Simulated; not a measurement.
# The self-interstitial O_i (6-fold void) in ZnO (P6_3mc) at charge −2, part 2 of 2

Aim: the structure, spin and electronic states of O_i (6-fold void) in ZnO (P6_3mc) with charge −2. The model is a cell of 72 host atoms with 1 O put in.

Plane-wave PAW DFT, r2SCAN; relaxation and single points of a defect supercell at fixed charge in a uniform background.

So far: The starting structure; Relaxation, r2SCAN.

### Step 3. Single point

Level of this step: plane-wave PAW DFT, r2SCAN; single point of a charged defect supercell on the structure relaxed with r2SCAN; PAW set soft_1.

Defect states can disperse in a cell of this size, so the energy is taken again at a 2×2×2 shifted mesh, on the relaxed structure. This run also reports how far each state near the gap is spread, and the spin density at the nuclei.

The sampling is now a 2×2×2 shifted mesh.

The input, qm2_M2.point/input.yaml:

```yaml
crystal:
  checkpoint: "../qm2_M2.relax.run"
  host: checkpoint
total_charge: -2
basis:
  ecutwfc: 500
  xc_grid: 2
hamiltonian:
  xc: r2scan
  pseudopotentials: { kind: paw, paw: { folder: soft_1 } }
kpoints:
  mp_grid: { grid: [2, 2, 2], shift: [0.5, 0.5, 0.5] }
magnetization:
  spin_polarized: true
  initial_magnetization: 2
  spin_locking: { lock_magnetization: hard }
scf:
  occupations: { method: fermi_dirac, width: 0.01 }
  max_iter: 80
output:
  forces: true
  eigenvalues: true
  charged_corrections:
    epsilon: [5.3, 5.3, 5.34]
    static_epsilon: [10.07, 10.07, 10.93]
    defect_position: [0.719085, 0.771503, 0.345078]
  eigenstates: { localisation: true }
  populations: true
  efg: {}
checkpoint:
  read: "../qm2_M2.relax.run"
  write: "../qm2_M2.point.run"
  compress: false
  write_wavefunctions: false
  write_every: 100000
```

Started as:

```console
dft run input.yaml --threads 4 --pin off --max-ram 15073MiB --backend cpu --events-out ev --progress --plain --runs-dir out
```

Numbers of over 12 decimals in the logs are rounded to 6 here.

Log:

```text
[...]
crystal.checkpoint: the structure is that of <dir>, a `relax` run, at its step 16: its result, under r2scan at a charge of -2 e; 73 atoms read, 0 with a starting moment; crystal.structure_sha256 for this input is
[...]
Crystal: 73 atoms, lattice volume = 850.248 Å³
Basis set: ecut = 500 eV, 21561 PW (Γ), exchange–correlation on 144×144×160 points (8 copies of the dense FFT grid, shifted against one another)
Bands: 402, of which v1, the nominal top of the filled ones, is band 328 counted from 1 (327 counted from 0)
Symmetry: 1 space group operations
[...]
k-points: 4 of 8 (time reversal used)
[...]
Stability of the state it starts from, as read at its close in the collinear treatment: not read, because the mixer in use, unlike msr1, does not test its closes by its own steps (another_mixer); its run was given moments
Starting moments: Σ|m| = 2 μB on 73 of 73 sites; this step starts from the density that it was given
[...]
SCF iter   9: F=-140763.918629 eV  HF=-140763.918629 eV  |F-HF|=2.91e-9  |Δ(HF+E_count)|=   1.99e-8  Δρ=1.56e-6 (↑1.47e-6 ↓1.56e-6)  dr2=5.62e-8  dr2_τ=5.52e-10  dr2_m=5.31e-10  M=2.000 μB ∫|m|=2.129 μB  ethr=1.52e-11  ⟨swp⟩=3.0  Hψ=8356  notcnv=0
SCF 1 converged in 9 iterations: F = -140763.918629 eV  dr2 = 5.62e-8
[...]
this state was not tested for a lower state beside it, because the mixer in use, unlike msr1, does not test its closes by its own steps (another_mixer; see scf.mixing.algorithm and scf.lower_state_search)
SCF converged after 9 iterations
Magnetization: 2.0000 μB (329.0000 up, 327.0000 down)
Absolute magnetization: 2.1473 μB (∫|ρ↑−ρ↓|, with the PAW one-centre terms)
[...]
Per-site moments (μB) at R_I (Å): [(0.00229322, 0.811924), (0.00228709, 0.810671), (0.00966652, 0.807625), [... 70 left out ...]
Free energy (F): -140763.918629 eV
[...]
Internal energy: -140763.918629 eV  (E = F + TS)
E sigma→0 (E₀):  -140763.918629 eV
Fermi energy:    9.068634 (↑ 10.028063, ↓ 7.867495) eV
[...]
--- Forces (eV/Å), atoms counted from 1 ---
  atom   1  Zn    -0.00491485     0.00136179     0.00424585
  atom   2  Zn     0.00784488    -0.00454433     0.00598114
  [... 30 atoms left out ...]
  atom  33  Zn    -0.00597020     0.00727771     0.00439184
  [... 4 atoms left out ...]
  atom  38  Zn     0.00744850    -0.00636679     0.00513080
  [... 2 atoms left out ...]
  atom  41  Zn    -0.00723264     0.00606549    -0.00371040
  [... 1 atom left out ...]
  atom  43  O     -0.00311922     0.00764264     0.04372059
  [... 16 atoms left out ...]
  atom  60  O      0.00771739    -0.00599861    -0.00667065
  [... 4 atoms left out ...]
  atom  65  Zn    -0.01037773     0.00359575     0.00596631
  [... 1 atom left out ...]
  atom  67  O     -0.00565393     0.00349827    -0.00620113
  atom  68  O      0.00363619    -0.00411626    -0.00213739
  [... 1 atom left out ...]
  atom  70  Zn     0.00997072    -0.00407307     0.00519365
  [... 2 atoms left out ...]
  atom  73  O      0.03590209    -0.02222879    -0.01211255
  max |Σ_I F_I| component: 4.09e-3 eV/Å
--- PAW observables at the nuclei: V_zz in 10²¹ V/m², potentials from the cell's mean, atoms counted from 1 ---
  [... 64 lines on atoms farther from the defect left out ...]
  atom  33  Zn V_zz =    -2.861488   η = 0.5130   by run symmetry: allowed
            electrostatic potential = -3945.887359 V   contact ρ = 169864.956536 e/Å³   contact ρ_s (e/Å³): all electrons +0.491981, valence +0.501638
  [... 8 lines on atoms farther from the defect left out ...]
  atom  38  Zn V_zz =    +2.939829   η = 0.6253   by run symmetry: allowed
[...]
atom  41  Zn V_zz =    -7.114327   η = 0.9819   by run symmetry: allowed
[...]
atom  43  O  V_zz =    +8.487442   η = 0.1281   by run symmetry: allowed
[...]
atom  60  O  V_zz =    -1.059642   η = 0.5115   by run symmetry: allowed
[...]
atom  65  Zn V_zz =    -2.849790   η = 0.5133   by run symmetry: allowed
[...]
atom  67  O  V_zz =    -1.693784   η = 0.4466   by run symmetry: allowed
[...]
atom  68  O  V_zz =    -2.693996   η = 0.7046   by run symmetry: allowed
[...]
atom  70  Zn V_zz =    +2.947713   η = 0.6087   by run symmetry: allowed
[...]
atom  73  O  V_zz =   +11.344484   η = 0.1350   by run symmetry: allowed
[...]
F Makov-Payne    = n/a  (the rows are of the electrons' constant alone; dft place-levels tells what screens the charge)
[...]
--- Band table (eV; the first three rows and the last of 8) ---
[...]
[... further k-points left out ...]
--- Löwdin populations: 73 sites ---
  site symbol       q [e]    m [muB]
     0     Zn     10.5441     0.0194
     1     Zn     10.5417     0.0188
  [... 30 atoms left out ...]
    32     Zn     10.5348     0.0137
  [... 4 atoms left out ...]
    37     Zn     10.5155     0.0096
  [... 2 atoms left out ...]
    40     Zn     10.5399     0.0164
  [... 1 atom left out ...]
    42      O      7.1256     0.4016
  [... 16 atoms left out ...]
    59      O      7.3282     0.0175
  [... 4 atoms left out ...]
    64     Zn     10.5347     0.0137
  [... 1 atom left out ...]
    66      O      7.3174     0.0173
    67      O      7.3248     0.0265
  [... 1 atom left out ...]
    69     Zn     10.5156     0.0096
  [... 2 atoms left out ...]
    72      O      7.0638     0.4840
  spilling = 0.009271 (of n_electrons = 656.000000)
```

The job ended after 6.8 min (4 threads of Arm Neoverse V2, shared host; peak memory 8.3 GiB; 25 min of CPU time).

Under r2SCAN at a 2×2×2 shifted mesh the largest force component on this structure is 0.04 eV/Å.

States next to the filling edge at the first k-point, on the run's own zero (eigenstates.tsv). The participation number counts the atoms that a state is spread over, of 73; bands count from 0.

| spin | band | energy (eV) | occupation | participation | largest share on | share |
| --- | --- | --- | --- | --- | --- | --- |
| down | 321 | 6.625 | 1.00 | 49.2 | O48 | 0.05 |
| down | 322 | 6.679 | 1.00 | 49.1 | O72 | 0.05 |
| down | 323 | 6.724 | 1.00 | 56.5 | O40 | 0.05 |
| down | 324 | 6.856 | 1.00 | 43.6 | O43 | 0.06 |
| down | 325 | 7.065 | 1.00 | 11.7 | O73 | 0.22 |
| down | 326 | 7.224 | 1.00 | 7.7 | O73 | 0.27 |
| down | 327 | 8.541 | 0.00 | 4.1 | O73 | 0.38 |
| down | 328 | 9.704 | 0.00 | 71.0 | O44 | 0.02 |
| down | 329 | 10.528 | 0.00 | 58.6 | O44 | 0.03 |
| down | 330 | 10.676 | 0.00 | 61.1 | Zn66 | 0.03 |
| down | 331 | 10.875 | 0.00 | 67.6 | O7 | 0.02 |
| up | 323 | 6.680 | 1.00 | 56.8 | O40 | 0.04 |
| up | 324 | 6.797 | 1.00 | 52.2 | O72 | 0.04 |
| up | 325 | 6.871 | 1.00 | 16.4 | O73 | 0.17 |
| up | 326 | 7.021 | 1.00 | 9.6 | O73 | 0.23 |
| up | 327 | 7.077 | 1.00 | 10.0 | O73 | 0.21 |
| up | 328 | 9.647 | 1.00 | 70.8 | O44 | 0.02 |
| up | 329 | 10.470 | 0.00 | 58.3 | O44 | 0.03 |
| up | 330 | 10.615 | 0.00 | 60.7 | Zn66 | 0.03 |
| up | 331 | 10.816 | 0.00 | 67.6 | O7 | 0.02 |
| up | 332 | 11.372 | 0.00 | 56.1 | O27 | 0.03 |
| up | 333 | 11.541 | 0.00 | 59.6 | O40 | 0.02 |

Under r2SCAN at the first k-point of a 2×2×2 shifted mesh, the highest filled state is spin up, spread over 71 of 73 atoms, and the lowest empty one, 1.11 eV below it, is spin down, spread over 4 of 73 atoms.

Valence electrons by atom (Löwdin), nearest atoms first, with the excess over far atoms of the same element, which can also hold differences between inequivalent host sites (the log counts sites from 0):

| atom | distance from the centre (Å) | electrons | excess |
| --- | --- | --- | --- |
| O73 | 0.84 | 7.064 | -0.264 |
| Zn65 | 1.77 | 10.535 | -0.003 |
| Zn70 | 1.81 | 10.516 | -0.022 |
| O67 | 2.05 | 7.317 | -0.010 |
| Zn41 | 2.08 | 10.540 | 0.002 |
| O68 | 2.13 | 7.325 | -0.003 |
| O43 | 2.65 | 7.126 | -0.202 |
| Zn33 | 2.81 | 10.535 | -0.003 |

The largest moments in the atoms' spheres: O73 0.42, O43 0.36, O48 0.06, O68 0.02, O36 0.02, Zn45 0.02 μB.

Isotropic hyperfine couplings from the contact spin densities (Fermi contact term with core polarisation, no dipolar part), the largest:

| atom | isotope | distance from the centre (Å) | contact spin density (e/Å³) | A (MHz) |
| --- | --- | --- | --- | --- |
| O43 | 17O | 2.65 | 0.931 | -41.8 |
| O73 | 17O | 0.84 | 0.911 | -40.9 |
| O48 | 17O | 5.15 | 0.576 | -25.9 |
| O44 | 17O | 3.79 | 0.550 | -24.7 |
| O7 | 17O | 6.03 | 0.526 | -23.6 |
| O56 | 17O | 5.44 | 0.508 | -22.8 |
| O16 | 17O | 6.28 | 0.506 | -22.7 |
| O63 | 17O | 5.99 | 0.502 | -22.5 |
| O52 | 17O | 4.44 | 0.498 | -22.4 |
| O12 | 17O | 5.41 | 0.497 | -22.3 |

From the caveats of place-levels on the r2SCAN run of this state at a 2×2×2 shifted mesh, each cut to its opening words:

- charge −2 (2 μB): it parts from the run at its places by a charge that spreads by about 2.4 Å along one vector (1.8 Å or more is wide), by the spins about the atoms, where the [...]
- charge −2 (2 μB): its moments are held at its close (magnetization.spin_locking), by a field of 0.578 eV a Bohr magneton, and its energy and levels are of the state that this [...]
- charge −2 (2 μB): flagged: stability check not made

### Step 4. What came out

* charge: −2
* total moment: 2.00 μB, locked in the input
* energy over the lowest state of this charge, uncorrected: 1.27 eV
* energy gained in the first finished relaxation of this state as set up: 5.44 eV, from the start as set up
* largest displacement from the places given at the start: 0.98 Å
* neighbours of O73: Zn 1.88, Zn 2.07, Zn 2.07, O 2.18, Zn 2.49, Zn 2.49 Å
* highest filled state at the first k-point: spin up, spread over 71 of 73 atoms
* lowest empty state at the first k-point: 1.11 eV below it, spin down, spread over 4 of 73 atoms
* largest moment in an atom's sphere: 0.42 μB on O73

What this shows: At charge −2 the cell relaxes by 5.44 eV from its start (a figure that depends in part on that start) in its first finished relaxation; after the last one (r2SCAN) atoms stand up to 0.98 Å from the places given at the start; at the first k-point the highest filled state is spread over 71 of 73 atoms and the lowest empty one lies 1.11 eV below it. place-levels (r2SCAN) holds charge −2 at 0 μB (lowest) and 2 μB (1.10 eV over the lowest), and puts (−1/−2) at 1.31 eV (with band filling) (no change of the lowest state) above the valence top, with a gap of 1.23 eV. Another run of this charge, with another spin or start, lies 1.27 eV lower under r2SCAN at a 2×2×2 shifted mesh, so this is not the ground state. The energy fell by 5.437 eV from the randomly displaced start; against the sites as typed, O43 ends farthest off, by 0.98 Å, once the mean shift is taken out. O73 ends 0.84 Å from where it was put, so the defect's name tells the start alone. What this leaves open: r2SCAN makes the gap too small and tends to spread out bound carriers.

[Logs are printed without paths, hosts, clocks, repeated set-up lines and the standing remarks that a program may print on its own settings, such as how far it seeks lower states.]

[Hosts, paths, dates, database ids (printed as entryN), source tags and the programs' standing remarks are cut or masked in the printed files.]

[A defect's name tells the site on which it was built; relaxed atoms can leave that site.]

[For some hosts the program warned that the k-mesh of the response run may be too coarse for force constants and the static dielectric constant; such warnings are not shown here.]
